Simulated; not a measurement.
**AlN (P6_3mc): Ge_Al, q = +1**

How does the lattice of AlN (P6_3mc) respond to Ge_Al at charge +1, and which states lie at the filling edge? The model is a cell of 72 host atoms with 1 Al taken out and 1 Ge put in.

Main program and level: unnamed code; plane-wave PAW DFT, r2SCAN; relaxation and single points of a defect supercell at fixed charge in a uniform background.

### 1. Starting point

The cell holds 72 atoms: 35 Al, 36 N and 1 Ge. Its edges and angles: a = 9.320 Å, b = 9.320 Å, c = 9.956 Å, α = 90.0°, β = 90.0°, γ = 120.0°. It derives from AlN (space group P6_3mc). Nearest the centre at fractional (0.444, 0.556, 0.500): Ge34 at 0.00 Å, N11 at 1.89 Å, N43 at 1.89 Å, N35 at 1.89 Å, N40 at 1.90 Å, Al9 at 3.07 Å, Al13 at 3.07 Å, Al41 at 3.07 Å. The cell carries charge +1.

Coordinates:

```xyz
72
Lattice="9.3196 0.0000 0.0000 -4.6598 8.0710 0.0000 0.0000 0.0000 9.9565" Properties=species:S:1:pos:R:3 pbc="T T T"
Al    1.5533    0.8968    2.4852
Al    0.0000    1.7936    4.9743
N     1.5533    0.8968    4.3848
N     0.0000    1.7936    1.8957
Al    1.5533    0.8968    7.4634
Al    0.0000    1.7936    9.9525
N     1.5533    0.8968    9.3631
N     0.0000    1.7936    6.8739
Al    0.0000    3.5871    2.4852
Al   -1.5533    4.4839    4.9743
N     0.0000    3.5871    4.3848
N    -1.5533    4.4839    1.8957
Al    0.0000    3.5871    7.4634
Al   -1.5533    4.4839    9.9525
N     0.0000    3.5871    9.3631
N    -1.5533    4.4839    6.8739
Al   -1.5533    6.2774    2.4852
Al   -3.1065    7.1742    4.9743
N    -1.5533    6.2774    4.3848
N    -3.1065    7.1742    1.8957
Al   -1.5533    6.2774    7.4634
Al   -3.1065    7.1742    9.9525
N    -1.5533    6.2774    9.3631
N    -3.1065    7.1742    6.8739
Al    4.6598    0.8968    2.4852
Al    3.1065    1.7936    4.9743
N     4.6598    0.8968    4.3848
N     3.1065    1.7936    1.8957
Al    4.6598    0.8968    7.4634
Al    3.1065    1.7936    9.9525
N     4.6598    0.8968    9.3631
N     3.1065    1.7936    6.8739
Al    3.1065    3.5871    2.4852
Ge    1.5533    4.4839    4.9743
N     3.1065    3.5871    4.3848
N     1.5533    4.4839    1.8957
Al    3.1065    3.5871    7.4634
Al    1.5533    4.4839    9.9525
N     3.1065    3.5871    9.3631
N     1.5533    4.4839    6.8739
Al    1.5533    6.2774    2.4852
Al    0.0000    7.1742    4.9743
N     1.5533    6.2774    4.3848
N     0.0000    7.1742    1.8957
Al    1.5533    6.2774    7.4634
Al    0.0000    7.1742    9.9525
N     1.5533    6.2774    9.3631
N     0.0000    7.1742    6.8739
Al    7.7663    0.8968    2.4852
Al    6.2130    1.7936    4.9743
N     7.7663    0.8968    4.3848
N     6.2130    1.7936    1.8957
Al    7.7663    0.8968    7.4634
Al    6.2130    1.7936    9.9525
N     7.7663    0.8968    9.3631
N     6.2130    1.7936    6.8739
Al    6.2130    3.5871    2.4852
Al    4.6598    4.4839    4.9743
N     6.2130    3.5871    4.3848
N     4.6598    4.4839    1.8957
Al    6.2130    3.5871    7.4634
Al    4.6598    4.4839    9.9525
N     6.2130    3.5871    9.3631
N     4.6598    4.4839    6.8739
Al    4.6598    6.2774    2.4852
Al    3.1065    7.1742    4.9743
N     4.6598    6.2774    4.3848
N     3.1065    7.1742    1.8957
Al    4.6598    6.2774    7.4634
Al    3.1065    7.1742    9.9525
N     4.6598    6.2774    9.3631
N     3.1065    7.1742    6.8739
```

Known beforehand: the electronic dielectric constant, (4.49, 4.49, 4.72), and the static one, (8.15, 8.15, 9.65), computed on the host (DFPT, PBEsol, on the r2SCAN cell), and a cell off the functional's own equilibrium shifts the ionic part.

The cell's shortest repeat is 9.3 Å.

### 2. Geometry, r2SCAN

Random displacements of about 0.05 Å break the site symmetry at the start, so that the relaxation can reach a distorted minimum if there is one. Forces are taken at one point at (¼, ¼, ¼). The cell holds 1 electron fewer than the neutral one, with a uniform background that keeps it neutral on the whole.

File qp1.relax/input.yaml:

```yaml
crystal:
  lattice:
    - [3.10652185, 3.0e-08, 0.0]
    - [-1.55326095, 2.69032682, 0.0]
    - [0.0, 0.0, 4.97823886]
  atoms:
    - { symbol: Al, position: [0.66666667, 0.33333333, 0.49920333] }
    - { symbol: Al, position: [0.33333333, 0.66666667, 0.99920333] }
    - { symbol: "N", position: [0.66666667, 0.33333333, 0.88079667] }
    - { symbol: "N", position: [0.33333333, 0.66666667, 0.38079667] }
  supercell: [3, 3, 2]
  defects: [{ substitution: { at: 33, symbol: Ge } }]
total_charge: 1
basis:
  ecutwfc: 500
  xc_grid: 2
hamiltonian:
  xc: r2scan
  pseudopotentials: { kind: paw, paw: { folder: soft_1 } }
kpoints:
  mp_grid: { grid: [1, 1, 1], shift: [0.25, 0.25, 0.25] }
scf:
  occupations: { method: fixed }
  max_iter: 60
output:
  forces: true
  charged_corrections: { epsilon: [4.49, 4.49, 4.72], static_epsilon: [8.15, 8.15, 9.65] }
relax:
  f_tol: 0.02
  max_steps: 80
  random_displacement: { amplitude: 0.05, seed: 6135 }
checkpoint:
  write: "../qp1.relax.run"
  compress: false
  write_wavefunctions: true
  write_every: 100000
```

Started as:

```console
dft run input.yaml --threads 4 --pin off --max-ram 7536MiB --backend cpu --events-out ev --progress --plain --runs-dir out
```

Numbers of over 12 decimals in the logs are rounded to 6 here.

The log of the run:

```text
[... repeated set-up lines and file paths are left out, and long positions are rounded to six places ...]
Engine: dft, aarch64-unknown-linux-gnu
Pseudopotentials: kind: paw
Pseudopotential: Al, paw, valence charge 3, recommended cutoff 500 eV (meta_gga), soft_1/Al.paw
Pseudopotential: N, paw, valence charge 5, recommended cutoff 500 eV (meta_gga), soft_1/N.paw
Pseudopotential: Ge, paw, valence charge 14, recommended cutoff 500 eV (meta_gga), soft_1/Ge.paw
Functional definition: r2SCAN
  parameter k0 = 0.174
  parameter k1 = 0.065
  parameter a1 = 4.9479
  exchange = r2scan_x(k0 = k0, k1 = k1, a1 = a1)
  correlation = r2scan_c
Crystal: 72 atoms, lattice volume = 748.907 Å³
Basis set: ecut = 500 eV, 18913 PW (Γ), exchange–correlation on 144×144×150 points (8 copies of the dense FFT grid, shifted against one another)
Bands: 221, of which v1, the nominal top of the filled ones, is band 149 counted from 1 (148 counted from 0)
Symmetry: 1 space group operations
k-points: 1
Non-local potential: Al, projectors of the file, l = 0: 2, l = 1: 2, l = 2: 1
Non-local potential: N, projectors of the file, l = 0: 2, l = 1: 2, l = 2: 1
Non-local potential: Ge, projectors of the file, l = 0: 2, l = 1: 2, l = 2: 3, l = 3: 1
PAW form: soft (Blöchl's): semilocal exchange-correlation on the pseudo side does not see the compensation charge
PAW frozen core: Al, regenerated for the run's functional (the file was generated under x = pbe(κ = 0.804, μ = 0.219515), c = pbe(β = 0.066725))
PAW frozen core: N, regenerated for the run's functional (the file was generated under x = pbe(κ = 0.804, μ = 0.219515), c = pbe(β = 0.066725))
PAW frozen core: Ge, regenerated for the run's functional (the file was generated under x = pbe(κ = 0.804, μ = 0.219515), c = pbe(β = 0.066725))
PAW one-centre angular grid: Al, 302 points (default); XC on 160 Gauss nodes
PAW one-centre angular grid: N, 302 points (default); XC on 160 Gauss nodes
PAW one-centre angular grid: Ge, 590 points (default); XC on 160 Gauss nodes
Initial density: superposition of atomic densities (chi_scale 0.1, normalization cell, long waves kept (reshape's long-wave potential 0.16 eV rms))
Initial wavefunctions: pseudopotential atomic-orbital guess
Functional: x = r2scan, c = r2scan; τ floored in thin density (d = 2e-4 eV/Å³)
SCF iter   1: F=—  HF=-37232.220217 eV  |F-HF|=—  |Δ(HF+E_count)|=         —  Δρ=1.38e-1  dr2=1.73e2  dr2_τ=1.97e1  ethr=3.10e-3  ⟨swp⟩=5.0  Hψ=755  notcnv=0  defer=67
preconditioner: auto → Resta (q_TF=auto, 2.340 Å⁻¹)  ε∞=3.3  [insulator: Δε(μ)=5.976 eV  Ē_g=15.269 eV  n_scr=162 (ndim 8)  ℏωp=23.0 eV  f_vac=0.000  ε∞_Penn≈3.3]
SCF iter   2: F=—  HF=-37188.906400 eV  |F-HF|=—  |Δ(HF+E_count)|=    4.33e1  Δρ=4.80e-2  dr2=1.15e1  dr2_τ=3.89e0  ethr=3.10e-3  ⟨swp⟩=4.0  Hψ=534  notcnv=0  defer=66
SCF iter   3: F=—  HF=-37192.787405 eV  |F-HF|=—  |Δ(HF+E_count)|=    3.88e0  Δρ=2.44e-2  dr2=2.92e0  dr2_τ=1.54e-1  ethr=3.10e-3  ⟨swp⟩=3.0  Hψ=341  notcnv=0  defer=68
SCF iter   4: F=—  HF=-37193.081296 eV  |F-HF|=—  |Δ(HF+E_count)|=   2.94e-1  Δρ=2.62e-3  dr2=4.28e-2  dr2_τ=4.80e-3  ethr=9.80e-4  ⟨swp⟩=3.0  Hψ=308  notcnv=0  defer=68
SCF iter   5: F=—  HF=-37193.073062 eV  |F-HF|=—  |Δ(HF+E_count)|=   8.23e-3  Δρ=8.61e-4  dr2=4.00e-3  dr2_τ=4.49e-4  ethr=1.44e-5  ⟨swp⟩=3.0  Hψ=382  notcnv=0  defer=70
SCF iter   6: F=—  HF=-37193.071625 eV  |F-HF|=—  |Δ(HF+E_count)|=   1.44e-3  Δρ=2.41e-4  dr2=5.28e-4  dr2_τ=3.28e-5  ethr=1.34e-6  ⟨swp⟩=3.0  Hψ=307  notcnv=0  defer=70
SCF iter   7: F=—  HF=-37193.071623 eV  |F-HF|=—  |Δ(HF+E_count)|=   1.94e-6  Δρ=7.53e-5  dr2=3.67e-5  dr2_τ=6.44e-6  ethr=1.77e-7  ⟨swp⟩=2.0  Hψ=304  notcnv=0  defer=70
SCF iter   8: F=-37193.071618 eV  HF=-37193.071619 eV  |F-HF|=9.94e-7  |Δ(HF+E_count)|=   4.32e-6  Δρ=2.40e-5  dr2=4.09e-6  dr2_τ=2.98e-7  ethr=3.36e-9  ⟨swp⟩=4.0  Hψ=626  notcnv=0
SCF 1 converged in 8 iterations: F = -37193.071618 eV  dr2 = 4.09e-6
  greatest PAW one-centre occupation: 0.998 electrons in one spin orbital (limit 2), on the Ge atom at site 33 (counted from 0), in its partial waves of l = 2
relax step   1: F+E_penalty+E_count = -37193.07161784 eV  Δ(F+E_penalty+E_count) = +0.000e0 eV  max|allowed force component| = 2.430e0 eV/Å  Δτ_max = 0.0000 Å  (8 SCF iters, dr2 threshold 1.00e-5 eV, accepted)
[... the SCF cycles and remarks between the steps are left out from here to the last step ...]
relax step   2: F+E_penalty+E_count = -37194.73618145 eV  Δ(F+E_penalty+E_count) = -1.665e0 eV  max|allowed force component| = 1.208e0 eV/Å  Δτ_max = 0.0537 Å  (6 SCF iters, dr2 threshold 1.00e-4 eV, accepted)
relax step   3: F+E_penalty+E_count = -37195.44874720 eV  Δ(F+E_penalty+E_count) = -7.126e-1 eV  max|allowed force component| = 1.521e-1 eV/Å  Δτ_max = 0.0506 Å  (6 SCF iters, dr2 threshold 9.12e-5 eV, accepted)
relax step   4: F+E_penalty+E_count = -37195.45134020 eV  Δ(F+E_penalty+E_count) = -2.593e-3 eV  max|allowed force component| = 4.679e-2 eV/Å  Δτ_max = 0.0045 Å  (5 SCF iters, dr2 threshold 1.45e-6 eV, accepted)
SCF iter   1: F=—  HF=-37195.452033 eV  |F-HF|=—  |Δ(HF+E_count)|=         —  Δρ=1.07e-4  dr2=7.14e-5  dr2_τ=1.70e-4  ethr=2.78e-7  ⟨swp⟩=4.0  Hψ=431  notcnv=0  defer=70
SCF iter   2: F=—  HF=-37195.451513 eV  |F-HF|=—  |Δ(HF+E_count)|=   5.20e-4  Δρ=5.33e-5  dr2=1.80e-5  dr2_τ=3.95e-7  ethr=2.40e-8  ⟨swp⟩=2.0  Hψ=273  notcnv=0  defer=63
SCF iter   3: F=—  HF=-37195.451510 eV  |F-HF|=—  |Δ(HF+E_count)|=   3.29e-6  Δρ=1.28e-5  dr2=9.99e-7  dr2_τ=2.03e-7  ethr=6.03e-9  ⟨swp⟩=2.0  Hψ=307  notcnv=0  defer=63
SCF iter   4: F=—  HF=-37195.451510 eV  |F-HF|=—  |Δ(HF+E_count)|=   5.58e-8  Δρ=4.97e-6  dr2=1.28e-7  dr2_τ=1.26e-8  ethr=3.35e-10  ⟨swp⟩=2.0  Hψ=307  notcnv=0  defer=63
SCF iter   5: F=-37195.451510 eV  HF=-37195.451510 eV  |F-HF|=6.46e-9  |Δ(HF+E_count)|=   3.54e-8  Δρ=1.51e-6  dr2=1.71e-8  dr2_τ=1.88e-9  ethr=3.36e-11  ⟨swp⟩=4.0  Hψ=524  notcnv=0
SCF 5 converged in 5 iterations: F = -37195.451510 eV  dr2 = 1.71e-8
relax step   5: F+E_penalty+E_count = -37195.45151018 eV  Δ(F+E_penalty+E_count) = -1.700e-4 eV  max|allowed force component| = 1.394e-2 eV/Å  Δτ_max = 0.0013 Å  (5 SCF iters, accepted)
NSCF: frozen V_eff on 1 k-points
the band table was solved once a step of the walk had ended and its energy, with any forces and stress, was formed, with the checks that follow a solve (1213 applications of the Hamiltonian). They found nothing against the state; [...]
iter 1 solved again at ethr=5.71e-12 eV; its pass at ethr=3.10e-3 eV (dr2=1.70e-8 eV) is discarded
SCF iter   1: F=—  HF=-37195.451510 eV  |F-HF|=—  |Δ(HF+E_count)|=         —  Δρ=1.51e-6  dr2=1.71e-8  dr2_τ=1.87e-9  ethr=5.71e-12  ⟨swp⟩=1.0  Hψ=617  notcnv=0
SCF iter   2: F=-37195.451510 eV  HF=-37195.451510 eV  |F-HF|=7.86e-10  |Δ(HF+E_count)|=   1.35e-9  Δρ=7.17e-7  dr2=3.79e-9  dr2_τ=3.19e-10  ethr=5.71e-12  ⟨swp⟩=3.0  Hψ=515  notcnv=0
SCF 6 converged in 2 iterations: F = -37195.451510 eV  dr2 = 3.79e-9
NSCF: frozen V_eff on 1 k-points
the band table was solved once a step of the walk had ended and its energy, with any forces and stress, was formed, with the checks that follow a solve (793 applications of the Hamiltonian). They found nothing against the state; [...]
SCF converged after 2 iterations
Free energy (F): -37195.451510 eV
Harris-Foulkes:  -37195.451510 eV  (|F-HF|=7.86e-10)
Internal energy: -37195.451510 eV  (E = F + TS)
E sigma→0 (E₀):  -37195.451510 eV
Fermi energy:    6.804259 eV
--- Per-component energies (eV) ---
  E_band       = 258.752440
  E_kinetic    = 5730.301350
  E_local      = -10581.929935  (includes V_loc(G=0)·N_el)
  E_nonlocal   = 1782.745446
  E_hartree    = 4279.751523
  E_xc         = -3486.377886
  E_vxc        = -4265.449787  (∫ρ·V_xc dr)
  E_paw        = -23335.238063  (= ΣΔE_a)
  E_vpaw       = -1194.205915  (= ΣTr[D̂ρ^β])
  E_aug_tail   = 0.000482  (compensation charges beyond the density's cutoff)
  E_vtau       = 227.787580  (kinetic-family band-sum trace: ∫τ·v_τ [+ j·A + Jᵃ·Aᵃ] dr)
  E_ewald      = -11580.450550
  E_core_change = -4.253877  (= ΣΔE_core)
  E_smearing   = -0.000000  (= −TS)
  E_closure    = -0.000000  (closes the sum)
  E_deformation_potential = 17.335873  (in the stress; not in F)
  Σ components = -37195.451510   (vs F -37195.451510, Δ=0.00e0)
--- Forces (eV/Å), atoms counted from 1 ---
  atom   1  Al     0.00135162     0.00024042    -0.00078041
  atom   2  Al     0.00180849     0.00101192    -0.00087225
  [... 6 atoms left out ...]
  atom   9  Al    -0.00085263     0.00138756     0.00359703
  [... 1 atom left out ...]
  atom  11  N     -0.00547969    -0.00223275    -0.00412098
  [... 1 atom left out ...]
  atom  13  Al    -0.00229968    -0.00191978     0.00007054
  [... 19 atoms left out ...]
  atom  33  Al    -0.00007742    -0.00023458     0.00306644
  atom  34  Ge     0.00350751     0.00007001     0.01351318
  atom  35  N      0.00053651    -0.00230004    -0.00435267
  [... 4 atoms left out ...]
  atom  40  N      0.00024122     0.00082121    -0.00999111
  atom  41  Al     0.00060125     0.00004620     0.00385775
  [... 1 atom left out ...]
  atom  43  N     -0.00187001     0.00397899    -0.00482975
  [... 1 atom left out ...]
  atom  45  Al    -0.00078168     0.00284692     0.00086467
  [... 27 atoms left out ...]
  max |Σ_I F_I| component: 3.22e-2 eV/Å
--- Charged-cell corrections in eV (Makov–Payne, q = +1.000 e, ε = [8.150, 8.150, 9.650]) ---
  F (periodic)     = -37195.451510  (uncorrected; the corrections below are reported, never added to it)
  E_corr1          = +0.262777  (monopole, q²α_M/2ε̄L, of the cell on which ε is isotropic)
  F Makov-Payne    = -37195.188733  (F + E_corr1; no measured alignment; for a localised charge, not one spread in a band: unchecked)
  no potential alignment in this run, which stands beside a crystal: run the host's input off dft write-host-input, and read the two finished runs by dft place-levels (neither reads a slab, a wire or a sheet, whose cell leaves a vacuum)
--- Band table (eV) ---
  k-point 0: bands = ["-17.3678", "-17.3614", "-17.3601", "-17.2435", [... 213 left out ...] "17.8575", "17.8718", "17.9024", "17.9284"]
--- Relaxed structure (5 steps of the walk, 5 accepted, 0 SCFs on fresh bases) ---
  F+E_penalty+E_count = -37195.45151018 eV   max|allowed force component| = 1.394e-2 eV/Å
  atoms:
    - { symbol: Al, position: [0.222116, 0.110600, 0.248809] }
    - { symbol: Al, position: [0.109775, 0.218876, 0.500155] }
    [... 6 atoms left out ...]
    - { symbol: Al, position: [0.221989, 0.444040, 0.245740] }
    [... 1 atom left out ...]
    - { symbol: N, position: [0.224192, 0.445332, 0.439950] }
    [... 1 atom left out ...]
    - { symbol: Al, position: [0.218872, 0.442511, 0.750841] }
    [... 19 atoms left out ...]
    - { symbol: Al, position: [0.555730, 0.444179, 0.245800] }
    - { symbol: Ge, position: [0.444363, 0.555526, 0.499817] }
    - { symbol: N, position: [0.554280, 0.445649, 0.439952] }
    [... 4 atoms left out ...]
    - { symbol: N, position: [0.444641, 0.555235, 0.688623] }
    - { symbol: Al, position: [0.555859, 0.777920, 0.245739] }
    [... 1 atom left out ...]
    - { symbol: N, position: [0.554570, 0.775708, 0.439951] }
    [... 1 atom left out ...]
    - { symbol: Al, position: [0.557383, 0.781022, 0.750830] }
    [... 27 atoms left out ...]
```

The job ended after 74 s (4 threads of Arm Neoverse V1, shared host; peak memory 1.7 GiB; 4.7 min of CPU time).

Step by step:

```tsv
step	energy less that of the first step (eV)	largest force component (eV/Å)
1	0.0000	2.4303
2	-1.6646	1.2080
3	-2.3771	0.1521
4	-2.3797	0.0468
5	-2.3799	0.0139
```

The atoms that moved most (Å, from the sites as typed, ahead of the random displacement, the mean shift of all atoms taken out):

```tsv
atom	dx	dy	dz	length
Al41	0.001	0.002	-0.035	0.035
Al9	-0.002	-0.002	-0.035	0.035
Al33	0.002	-0.001	-0.034	0.034
Al13	-0.024	-0.014	0.016	0.032
Al45	0.001	0.027	0.016	0.032
Al37	0.024	-0.014	0.016	0.031
Al2	0.002	-0.026	0.009	0.027
Al66	0.023	0.011	0.009	0.027
```

The largest force component ends at 0.0139 eV/Å, within the tolerance of 0.02 eV/Å. The energy fell by 2.38 eV, counted from the randomly displaced start.

Neighbours of Ge34 at the end:

```tsv
atom	distance (Å)
N35	1.871
N11	1.874
N43	1.874
N40	1.880
N36	3.083
Al45	3.092
Al13	3.092
Al37	3.093
Al9	3.102
Al41	3.102
Al33	3.103
Al10	3.126
Al42	3.126
Al2	3.128
Al66	3.128
Al26	3.128
```

[end of part 1 of 2]

[Logs are printed without paths, hosts, clocks, repeated set-up lines and the standing remarks that a program may print on its own settings, such as how far it seeks lower states.]

[Hosts, paths, dates, database ids (printed as entryN), source tags and the programs' standing remarks are cut or masked in the printed files.]

[A defect's name tells the site on which it was built; relaxed atoms can leave that site.]

[For some hosts the program warned that the k-mesh of the response run may be too coarse for force constants and the static dielectric constant; such warnings are not shown here.]
